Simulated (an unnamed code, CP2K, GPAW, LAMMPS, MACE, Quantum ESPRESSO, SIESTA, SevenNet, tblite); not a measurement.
## Running amorphous 57SiO2-30PbO-13Na2O (mol %) (62 atoms) with GPAW

Aim: run amorphous 57SiO2-30PbO-13Na2O (mol %) (62 atoms) in GPAW and see how near its forces come to a plane-wave reference.

Program: GPAW 26.7.0. Level of theory: the method is named at each step. Results are calculated unless marked as measured.

### 1. Set-up

The cell holds 62 atoms: 13 Si, 7 Pb, 6 Na and 36 O. Its edges and angles: a = 9.392 Å, b = 9.392 Å, c = 9.392 Å, α = 90.0°, β = 90.0°, γ = 90.0°. 62 atoms (13 Si, 7 Sr, 6 Na, 36 O) placed at random at 3.47 g/cm³, melted at 5000 K for 10 ps at fixed volume with the Morse and Coulomb pair potential with partial charges (Pedone, Malavasi, Menziani, Cormack and Segre, J. Phys. Chem. B 110, 11780 (2006)). Quenched from 5000 K to 300 K at 10 K/ps and fixed volume, held 5 ps, then minimised at fixed cell. Then Sr was replaced by Pb and the cell scaled by 1.008 (the potential has no terms for the new elements, so the cell is a start for a DFT relaxation).

The yardstick, on the same geometry:

| Item | Value |
| --- | --- |
| method | Kohn-Sham DFT, PBE, SSSP efficiency 1.3.0 pseudopotentials, plane waves (Quantum ESPRESSO 7.5); sssp-pbe-1.3.0-efficiency, cutoffs 60/480 Ry, Γ point |
| r.m.s. force component | 0.9171 eV/Å |
| longest force | 3.022 eV/Å |
| pressure | 7.077 GPa |
| gap (highest filled to lowest empty level) | 2.599 eV |
| time | 2.1 min on 4 MPI ranks of Arm Neoverse V2, shared host |
| CPU time | 8.3 min |

### 2. PBE, LCAO dzp, h 0.18 Å

Method: Kohn-Sham DFT, PBE, PAW, atomic orbitals (dzp).

run.py reads:

```python
import numpy as np
from ase.io import read
from gpaw import GPAW, FermiDirac

atoms = read("structure.xyz")
atoms.calc = GPAW(
    mode="lcao",
    basis="dzp",
    h=0.18,
    xc="PBE",
    kpts={"size": (1, 1, 1), "gamma": True},
    occupations=FermiDirac(0.05),
    maxiter=200,
    symmetry={"point_group": False},
    txt="gpaw.txt",
)
energy = atoms.get_potential_energy(force_consistent=True)
forces = atoms.get_forces()
print(f"energy {energy:.6f} eV")
print("forces (eV/A)")
for i, (a, f) in enumerate(zip(atoms, forces)):
    print(f"{i:4d} {a.symbol:2s} {f[0]:10.5f} {f[1]:10.5f} {f[2]:10.5f}")
print(f"Fermi level {atoms.calc.get_fermi_level():.4f} eV")
for k in range(len(atoms.calc.get_ibz_k_points())):
    for s in range(atoms.calc.get_number_of_spins()):
        e = atoms.calc.get_eigenvalues(kpt=k, spin=s)
        n = np.searchsorted(e, atoms.calc.get_fermi_level())
        print(f"k {k} spin {s} levels about the Fermi level:", np.round(e[max(n - 6, 0):n], 4).tolist(), "|", np.round(e[n:n + 6], 4).tolist())
```

structure.xyz reads:

```xyz
62
Lattice="9.39214 0.00000 0.00000 0.00000 9.39214 0.00000 0.00000 0.00000 9.39214" Properties=species:S:1:pos:R:3 pbc="T T T"
Si 0.84717 4.37646 6.57318
Si 0.47158 0.07542 1.37585
Si 4.64113 8.11857 6.28259
Si 7.98933 4.63126 4.49592
Si 8.31298 2.51005 2.12845
Si 0.78349 4.17002 0.29163
Si 6.82020 0.69154 5.92785
Si 4.63530 5.48069 1.86349
Si 9.06830 9.31062 7.84826
Si 5.12041 5.00272 5.87685
Si 5.68300 0.80895 1.21027
Si 3.50289 0.32037 3.75141
Si 3.10100 3.58648 3.93249
Pb 6.79775 7.76176 3.14505
Pb 6.42441 6.77032 8.67336
Pb 0.57508 1.44554 4.85142
Pb 1.92877 7.03509 8.46664
Pb 1.58708 6.59112 3.27579
Pb 2.99450 1.33941 7.85042
Pb 7.12244 2.99262 8.27523
Na 8.41827 6.08827 1.65950
Na 0.15967 7.50592 5.60532
Na 2.92105 1.86509 1.50753
Na 3.99222 3.80570 8.77367
Na 3.85322 8.08428 0.77072
Na 5.76527 2.59927 3.86139
O 3.21577 1.95150 3.95071
O 3.95146 8.34360 7.65985
O 6.92013 1.76741 1.72740
O 1.69434 3.05029 6.48865
O 0.33774 4.52701 8.14590
O 6.20266 8.64819 6.39548
O 1.02553 9.33269 6.99714
O 8.05188 3.40211 3.43039
O 3.95710 4.19735 5.13863
O 4.03928 4.09122 2.58387
O 9.10192 8.24085 1.94793
O 1.51157 5.76396 6.21149
O 4.94994 1.67612 0.11195
O 4.14794 9.05102 5.05513
O 1.93196 9.21932 0.79148
O 6.14697 8.78109 0.76424
O 4.01918 5.80481 0.42143
O 1.94182 3.13256 0.18343
O 8.80861 4.10606 5.79101
O 6.43211 4.82061 4.91002
O 9.10314 0.56606 9.31156
O 2.09360 9.06473 3.57418
O 0.13459 1.43587 2.28398
O 8.65185 7.78458 7.94030
O 8.79170 3.49604 0.92982
O 1.63188 4.00424 3.70689
O 8.51426 6.04469 4.05421
O 8.06503 0.90784 6.98146
O 4.74388 6.58135 5.91479
O 1.08986 5.53009 1.00571
[... 2 atom lines left out ...]
O 6.23093 5.43326 1.67086
O 5.83318 1.87683 6.09888
O 5.57104 4.67484 7.36325
O 4.63991 0.47599 2.52170
```

Started as:

```bash
> OMP_NUM_THREADS=1 python run.py > output.txt
```

The log of the run:

```text
energy -388.937835 eV
forces (eV/A)
   0 Si   -0.10399    0.29858    0.29020
   1 Si   -0.71758    0.98382   -2.39520
   2 Si    1.68864    0.90042   -1.25243
   3 Si   -0.20097    0.09596    1.21555
   4 Si    0.32692   -0.52959   -1.14110
   5 Si    0.32405   -1.17037   -0.74905
   6 Si   -0.25727   -0.96778    0.45200
   7 Si   -0.66482    0.10900    1.07615
   8 Si   -0.69728   -0.05441    0.88638
   9 Si    0.86680    0.45146   -0.86198
  10 Si    0.03828    0.53753    0.93524
  11 Si    1.25476    0.63916   -0.24942
  12 Si    1.11865    1.27182   -1.59219
  13 Pb   -0.82226    0.65557    0.39401
  14 Pb   -0.19257    0.46575    0.06368
  15 Pb    0.08960    0.39138    0.58121
  16 Pb   -1.13126   -0.77492   -0.73829
  17 Pb    1.23624   -1.06494   -0.61082
  18 Pb   -1.24731   -0.49693   -0.68220
  19 Pb   -0.41034   -0.59843   -1.14891
  20 Na    0.30891   -0.67649   -0.41156
  21 Na   -0.41012   -0.06741    0.73382
  22 Na   -0.03951    0.14311    0.48155
  23 Na   -0.13228    0.83012    0.33064
[...]
54 O    -0.55251   -0.69918   -0.81112
  55 O     0.10287    2.97983    1.60186
  56 O     1.56076   -0.47398   -3.00490
  57 O    -0.83312    1.98906    1.41977
  58 O     3.06902    0.01388   -0.58764
  59 O    -1.84851    2.97252    1.09504
  60 O     0.43171   -1.03121    2.40584
  61 O     0.02665   -0.02809    0.10772
Fermi level 5.4961 eV
k 0 spin 0 levels about the Fermi level: [3.6262, 3.683, 3.7206, 3.8529, 3.9825, 4.1438] | [6.6718, 7.0634, 7.3144, 7.6183, 7.7234, 7.8621]
```

gpaw.txt:

```text
Input parameters:
  mode=LCAO(),
  basis={'default': 'dzp'},
  h=0.18,
  kpts=MonkhorstPack(size=(1, 1, 1), gamma=True),
  maxiter=200,
  occupations=Occupations(name='fermi-dirac', width=0.05, fixmagmom=False),
  symmetry=Symmetry(point_group=False),
  xc=XC(name='PBE')
Unit cell  # Å
| periodic |        x |        y |        z |  lengths |    angles |
|----------|----------|----------|----------|----------|-----------|
|      yes | 9.392140 | 0.000000 | 0.000000 | 9.392140 | 90.000000 |
|      yes | 0.000000 | 9.392140 | 0.000000 | 9.392140 | 90.000000 |
|      yes | 0.000000 | 0.000000 | 9.392140 | 9.392140 | 90.000000 |
Number of symmetries: 1
Symmetry operations  # r_c * U_cc + t_c -> r_c
|   | kind |            matrix            |
|---|------|------------------------------|
| 0 |  E   |  1, 0, 0,  0, 1, 0,  0, 0, 1 |
BZ-sampling:
  Number of BZ points: 1
  Number of IBZ points: 1
  Monkhorst-Pack size: [1, 1, 1]
  Monkhorst-Pack shift: [0, 0, 0]
[... lines left out ...]
eigensolver:
density mixing:
  MSR1-Mixer
occupation numbers:
  Fermi-Dirac:
    width: 0.0500  # eV
FastPoissonSolver using
    Stencil: 6*3+1=19 point O(h^6) finite-difference Laplacian
xc functional:
  name: PBE with 2 nearest neighbor stencil
interpolation: tri-quintic # 5. degree polynomial
convergence criteria:
- Maximum [total energy] change in last 3 cyles: 0.0005 eV / valence electron
- Maximum integral of absolute [dens]ity change: 0.0001 electrons / valence electron
- Maximum integral of absolute [eigenst]ate change: 4e-08 eV^2 / valence electron
maximum number of iterations: 200
SCF iterations
|iter     |      energy | eigst |  dens |
|---------|-------------|-------|-------|
|iter:   1| -430.606491 |      c|       |
|iter:   2| -419.596554 |      c| -0.89 |
|iter:   3| -388.850150 |      c| -0.94 |
|iter:   4| -388.881023 |      c| -1.52 |
|iter:   5| -389.006277c|      c| -1.79 |
|iter:   6| -388.940728c|      c| -2.23 |
|iter:   7| -388.938199c|      c| -2.97 |
|iter:   8| -388.937860c|      c| -3.24 |
|iter:   9| -388.937842c|      c| -3.71 |
|iter:  10| -388.937835c|      c| -4.15c|
Converged in 10 steps
Energy contributions relative to reference atoms: (reference = -4173426.064629)
Energy contributions:
  Kinetic:         572.860807
  Coulomb:        -501.440919
  Zero:              5.718238
  External:          0.000000
  Xc:             -466.075961
  Entropy:          -0.000000
  Spinorbit:         0.000000
  ----------------------------
  Free energy:    -388.937835
  Extrapolated:   -388.937835
dipole moment: (-23.883589, 22.204485, -16.092555)  # |e|*Ang
Fermi level: 5.496
Eigenvalues  # (at kpt = [0.000, 0.000, 0.000])
| band index |      eig [eV] | occ [0-2] |
|------------|---------------|-----------|
|          0 |       -18.367 |     2.000 |
|        ... |               |           |
|        196 |         3.519 |     2.000 |
|        197 |         3.542 |     2.000 |
[...]
|        211 |         8.230 |     0.000 |
|        ... |               |           |
|        248 |        13.233 |     0.000 |
Gap: 2.528 eV
Transition (v -> c):
  (s=0, k=0, n=203, [0.00, 0.00, 0.00]) -> (s=0, k=0, n=204, [0.00, 0.00, 0.00])
No difference between direct/indirect transitions
```

Banners, paths, timers and routine set-up lines are dropped from the logs unmarked, and long logs keep their key lines alone; longer cuts are marked.

Against the reference:

* r.m.s. force component: 1.228 eV/Å
* r.m.s. difference of force components: 355 meV/Å
* longest difference of force vectors: 1074 meV/Å
* force difference over r.m.s. force: 38.71 %
* slope of forces against the reference's: 1.321
* correlation of force components: 0.9868
* gap (highest filled to lowest empty level): 2.528 eV
* gap difference: -0.0711 eV

This run lies far from the reference in forces at the same functional. Basis and potentials both differ; the latter hold 408 valence electrons against the reference's 420.

Length of the force difference by element (eV/Å):

```tsv
element	atoms	mean	most
Na	6	0.093	0.14
O	36	0.74	1.1
Pb	7	0.14	0.21
Si	13	0.16	0.23
```

Levels nearest the highest filled one (eV from it): -0.52, -0.46, -0.42, -0.29, -0.16, 0.00, 2.53, 2.92, 3.17, 3.47, 3.58, 3.72.

Local excerpt of 11 atoms (numbers count through the whole input) about Si3, picked at random; x, y, z are measured from there.

```tsv
atom	x	y	z	distance (Å)	Fx	Fy	Fz (eV/Å)
Si3	0.00	0.00	0.00	0.00	1.69	0.90	-1.25
O28	-0.69	0.23	1.38	1.56	-1.70	0.44	2.92
O55	0.10	-1.54	-0.37	1.58	-0.55	-0.70	-0.81
O40	-0.49	0.93	-1.23	1.62	0.12	0.23	0.16
O32	1.56	0.53	0.11	1.65	0.36	-2.09	0.94
Si7	2.18	1.97	-0.35	2.96	-0.26	-0.97	0.45
Si10	0.48	-3.12	-0.41	3.18	0.87	0.45	-0.86
Si12	-1.14	1.59	-2.53	3.20	1.25	0.64	-0.25
Pb15	1.78	-1.35	2.39	3.27	-0.19	0.47	0.06
O60	1.19	3.15	-0.18	3.37	-1.85	2.97	1.10
Pb19	-1.65	2.61	1.57	3.46	-1.25	-0.50	-0.68
```

Atoms are counted from 1 here, from 0 in the log.

Forces lie 39 % from the reference's.

The difference per atom is largest on O (0.74 eV/Å on average, against 0.16 on Si).

### 3. PBE, LCAO dzp, h 0.18 Å, other mixer settings

Method: Kohn-Sham DFT, PBE, PAW, atomic orbitals (dzp).

Changes to run.py since step 2:

```diff
@@ -2,3 +2,3 @@
 from ase.io import read
-from gpaw import GPAW, FermiDirac
+from gpaw import GPAW, FermiDirac, Mixer
 
@@ -12,2 +12,3 @@
     occupations=FermiDirac(0.05),
+    mixer=Mixer(0.1, 5, 50),
     maxiter=200,
```

structure.xyz is that of step 2.

The log of the run:

```text
energy -388.937834 eV
forces (eV/A)
   0 Si   -0.10329    0.29898    0.29026
   1 Si   -0.71695    0.98284   -2.39556
   2 Si    1.68813    0.90018   -1.25214
   3 Si   -0.20076    0.09622    1.21477
   4 Si    0.32683   -0.52855   -1.14112
   5 Si    0.32434   -1.16956   -0.74882
   6 Si   -0.25715   -0.96863    0.45248
   7 Si   -0.66463    0.10894    1.07544
   8 Si   -0.69672   -0.05553    0.88649
   9 Si    0.86609    0.45174   -0.86148
  10 Si    0.03720    0.53798    0.93515
  11 Si    1.25457    0.63916   -0.25002
  12 Si    1.11851    1.27198   -1.59186
  13 Pb   -0.81902    0.64904    0.38829
  14 Pb   -0.19486    0.46530    0.06972
  15 Pb    0.09246    0.39031    0.58298
  16 Pb   -1.13228   -0.77430   -0.73674
  17 Pb    1.23238   -1.06527   -0.61256
  18 Pb   -1.24675   -0.49738   -0.67858
  19 Pb   -0.41350   -0.59548   -1.14760
  20 Na    0.30904   -0.67639   -0.41159
  21 Na   -0.41005   -0.06738    0.73392
  22 Na   -0.03932    0.14309    0.48152
  23 Na   -0.13235    0.83023    0.33078
[...]
54 O    -0.55309   -0.69875   -0.81088
  55 O     0.10329    2.97987    1.60155
  56 O     1.56022   -0.47296   -3.00202
  57 O    -0.83222    1.98747    1.41731
  58 O     3.06827    0.01620   -0.58888
  59 O    -1.84793    2.97102    1.09449
  60 O     0.43197   -1.03225    2.40747
  61 O     0.02573   -0.02799    0.10707
Fermi level 5.4339 eV
k 0 spin 0 levels about the Fermi level: [3.6265, 3.6832, 3.7206, 3.8532, 3.9822, 4.1436] | [6.6719, 7.0633, 7.3143, 7.6182, 7.7234, 7.862]
```

gpaw.txt:

```text
Input parameters:
  mode=LCAO(),
  basis={'default': 'dzp'},
  h=0.18,
  kpts=MonkhorstPack(size=(1, 1, 1), gamma=True),
  maxiter=200,
  mixer=Pulay(name='pulay', nmaxold=5, beta=0.1, weight=50, sigma=0.015, g_ss=None),
  occupations=Occupations(name='fermi-dirac', width=0.05, fixmagmom=False),
  symmetry=Symmetry(point_group=False),
  xc=XC(name='PBE')
Unit cell  # Å
[... lines left out ...]
  Fermi-Dirac:
[... lines left out ...]
convergence criteria:
- Maximum [total energy] change in last 3 cyles: 0.0005 eV / valence electron
[... lines left out ...]
Converged in 14 steps
[... lines left out ...]
  Free energy:    -388.937834
  Extrapolated:   -388.937834
dipole moment: (-23.882861, 22.203657, -16.092289)  # |e|*Ang
Fermi level: 5.434
Eigenvalues  # (at kpt = [0.000, 0.000, 0.000])
| band index |      eig [eV] | occ [0-2] |
|------------|---------------|-----------|
|          0 |       -18.367 |     2.000 |
|        ... |               |           |
|        196 |         3.519 |     2.000 |
|        197 |         3.542 |     2.000 |
[...]
|        211 |         8.230 |     0.000 |
|        ... |               |           |
|        248 |        13.233 |     0.000 |
Gap: 2.528 eV
Transition (v -> c):
  (s=0, k=0, n=203, [0.00, 0.00, 0.00]) -> (s=0, k=0, n=204, [0.00, 0.00, 0.00])
No difference between direct/indirect transitions
```

Compared with the plane-wave run:

- r.m.s. force component: 1.227 eV/Å
- r.m.s. difference of force components: 354.9 meV/Å
- longest difference of force vectors: 1075 meV/Å
- force difference over r.m.s. force: 38.69 %
- slope of forces against the reference's: 1.321
- correlation of force components: 0.9868
- gap (highest filled to lowest empty level): 2.528 eV
- gap difference: -0.0708 eV
- energy less the same-level run's: 0 meV/atom
- r.m.s. force difference from the same-level run: 1.274 meV/Å

This run lies far from the reference in forces at the same functional. Basis and potentials both differ; the latter hold 408 valence electrons against the reference's 420.

Against the first run (39 %), the force difference from the reference is 39 % (14 SCF steps against 10): another solver or mixer reaches the same state.

The difference per atom is largest on O (0.74 eV/Å on average, against 0.16 on Si).

### 4. revPBE, LCAO dzp, h 0.18 Å

Method: Kohn-Sham DFT, revPBE, PAW, atomic orbitals (dzp).

Changes to run.py since step 3:

```diff
@@ -2,3 +2,3 @@
 from ase.io import read
-from gpaw import GPAW, FermiDirac, Mixer
+from gpaw import GPAW, FermiDirac
 
@@ -9,6 +9,5 @@
     h=0.18,
-    xc="PBE",
+    xc="revPBE",
     kpts={"size": (1, 1, 1), "gamma": True},
     occupations=FermiDirac(0.05),
-    mixer=Mixer(0.1, 5, 50),
     maxiter=200,
```

structure.xyz is that of step 3.

The log of the run:

```text
energy -369.618942 eV
forces (eV/A)
   0 Si   -0.08280    0.31360    0.28115
   1 Si   -0.71236    0.97724   -2.41442
   2 Si    1.69723    0.91651   -1.25751
   3 Si   -0.19189    0.11216    1.22317
   4 Si    0.33362   -0.55026   -1.15007
   5 Si    0.35834   -1.18856   -0.75614
[...]
59 O    -1.93567    3.05219    1.14639
  60 O     0.45060   -1.03844    2.46358
  61 O     0.04820   -0.04486    0.12659
Fermi level 5.6706 eV
k 0 spin 0 levels about the Fermi level: [3.7638, 3.8196, 3.8581, 3.9904, 4.1251, 4.2882] | [6.8712, 7.2694, 7.5239, 7.8277, 7.9194, 8.0637]
```

gpaw.txt:

```text
Input parameters:
  mode=LCAO(),
  basis={'default': 'dzp'},
  h=0.18,
  kpts=MonkhorstPack(size=(1, 1, 1), gamma=True),
  maxiter=200,
  occupations=Occupations(name='fermi-dirac', width=0.05, fixmagmom=False),
[... lines left out ...]
  Fermi-Dirac:
[... lines left out ...]
convergence criteria:
- Maximum [total energy] change in last 3 cyles: 0.0005 eV / valence electron
[... lines left out ...]
Converged in 10 steps
[... lines left out ...]
  Free energy:    -369.618942
[... lines left out ...]
Fermi level: 5.671
[... lines left out ...]
|        ... |               |           |
|        248 |        13.484 |     0.000 |
Gap: 2.583 eV
Transition (v -> c):
  (s=0, k=0, n=203, [0.00, 0.00, 0.00]) -> (s=0, k=0, n=204, [0.00, 0.00, 0.00])
No difference between direct/indirect transitions
```

Numbers from this run, and their distance from the reference:

| Quantity | Value |
| --- | --- |
| r.m.s. force component | 1.26 eV/Å |
| r.m.s. difference of force components | 390.3 meV/Å |
| longest difference of force vectors | 1149 meV/Å |
| force difference over r.m.s. force | 42.56 % |
| slope of forces against the reference's | 1.354 |
| correlation of force components | 0.985 |
| gap (highest filled to lowest empty level) | 2.583 eV |
| gap difference | -0.0161 eV |

Against the first run (39 %), the force difference from the reference is 43 %; the model has changed, so this is no error of the program alone.

The difference per atom is largest on O (0.82 eV/Å on average, against 0.18 on Si).

(Continued in part 2 of 2.)

[Also dropped from logs without a mark: logging warnings of Python, and SIESTA's first energy breakdown and zero terms.]

[Logs are printed without paths, hosts, clocks, repeated set-up lines and the standing remarks that a program may print on its own settings, such as how far it seeks lower states.]

[Hosts, paths, dates, database ids (printed as entryN), source tags and the programs' standing remarks are cut or masked in the printed files.]
